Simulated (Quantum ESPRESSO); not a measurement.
# InAs: electronic free energy of the static lattice less the lowest against volume, fitted and tested on a withheld row

The database entry behind the starting cell differs from later determinations by our own check (about 0.4 % short), so it need not match the best structure at ambient conditions.

System: InAs, 1 In and 1 As in the cell, space group F-43m. From the study “InAs (F-43m): a mode Grüneisen parameter, worked out”.

Method: DFT LDA, scalar-relativistic, plane waves, GBRV ultrasoft pseudopotentials (Quantum ESPRESSO 7.5). Settings shared by all rows: cutoff 50 Ry, 8×8×8 k-mesh, fixed occupations, SCF threshold 1.00e-12 Ry.

Each row is one run; the cell is scaled evenly and the fractional positions agree within 0.0002.

Computed values, one withheld (times on 4 MPI ranks of Arm Neoverse V2, shared host):

```csv
volume (Å³/atom),electronic free energy of the static lattice less the lowest (meV/atom),time
25.58,26.23,9.6 s
26.397,?,9.1 s
27.213,0.00,12 s
28.03,2.12,12 s
28.846,12.32,12 s
```

Q: Fit the rows given and predict the electronic free energy of the static lattice less the lowest at volume = 26.397 Å³/atom.

**Law.** Energy against volume follows the Birch–Murnaghan form, which is a polynomial in the Eulerian strain: second order (which fixes B′ at 4), a parabola in t = (V/27.213)^(−2/3) − 1. In symbols, E = c0 + c1 t + c2 t², with electronic free energy of the static lattice less the lowest in meV/atom.

**Fit.** Least squares on 4 rows gives c0 = 0.036193, c1 = 125.819 and c2 = 11775.1.

```csv
volume (Å³/atom),t,computed,fit,computed − fit
25.58,0.042119,26.23,26.225,0.005
27.213,0,0.00,0.036,-0.036
28.03,-0.019527,2.12,2.069,0.051
28.846,-0.038106,12.32,12.340,-0.020
```

The slope vanishes at t = -0.005343, so the minimum lies at V = 27.213 × (1 + t)^(−3/2) = 27.43 Å³/atom. There B = V d²E/dV² = (4/9)(1 + t)² (d²E/dt²) / V = 60.5 GPa.

**Prediction.** At volume = 26.397 Å³/atom, t = 0.020504, so the law predicts 7.566 meV/atom. The computed value is 7.43 meV/atom, 0.136 below the prediction. The row lies between fitted rows, so this is an interpolation.

[Host names and launcher messages were left out of these logs when they were recorded.]

[Logs are printed without paths, hosts, clocks, repeated set-up lines and the standing remarks that a program may print on its own settings, such as how far it seeks lower states.]

[Hosts, paths, dates, database ids (printed as entryN), source tags and the programs' standing remarks are cut or masked in the printed files.]
